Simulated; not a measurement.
In doubt: masses and optical values from hybrid runs of this build are listed as unsure, which bears on the screening that GW takes from such a start.

Rows from a G0W0 calculation on GeSe (Pnma) (G0W0 on HSE06, plane waves, PAW; 2×4×4 mesh, 409 empty bands, screening to 100 eV), in eV. Spin-orbit coupling is left out.

The database entry behind the starting cell differs from later determinations by our own check (about 0.3 % short), so it need not match the best structure at ambient conditions.

```csv
row,Σx,Σc,Vxc,Z
A,-8.38,-3.40,-11.75,0.80
B,-16.52,1.07,-15.40,0.78
C,-7.42,-3.91,-11.21,0.79
D,-16.33,1.49,-14.78,0.77
```

Which rows are filled states and which are empty ones, and how can one tell?

Filled: B and D. Empty: A and C. The sign of Σc tells: for a filled state bare exchange, which holds its interaction with itself, lies below Vxc (Σx − Vxc is -1.1 eV or lower here) and screening gives part back as a positive Σc. For an empty state Σx lies above Vxc (+3.4 eV or more) and the Coulomb hole leaves Σc negative.

Run time: 2 min on 1 × NVIDIA H100 80GB HBM3 (shared by up to 3 runs) with 3 threads of AMD EPYC 7R13 (Zen 3), shared host (G0W0, HSE06, GeSe, 8 atoms, k-mesh 2×4×4, cutoff 420 eV, 409 empty bands, screening cutoff 100 eV, contour deformation).

[Paths, hosts, dates, memory and timing lines, banners, echoed tables and standing remarks are left out of the program output.]

[Logs are printed without paths, hosts, clocks, repeated set-up lines and the standing remarks that a program may print on its own settings, such as how far it seeks lower states.]

[Runs of the session that timed out or met a known fault of the program may be left out.]

[Cells called generated may have been cut or substituted from an entry of the Crystallography Open Database or the Materials Project.]

[Hosts, paths, dates, database ids (printed as entryN), source tags and the programs' standing remarks are cut or masked in the printed files.]
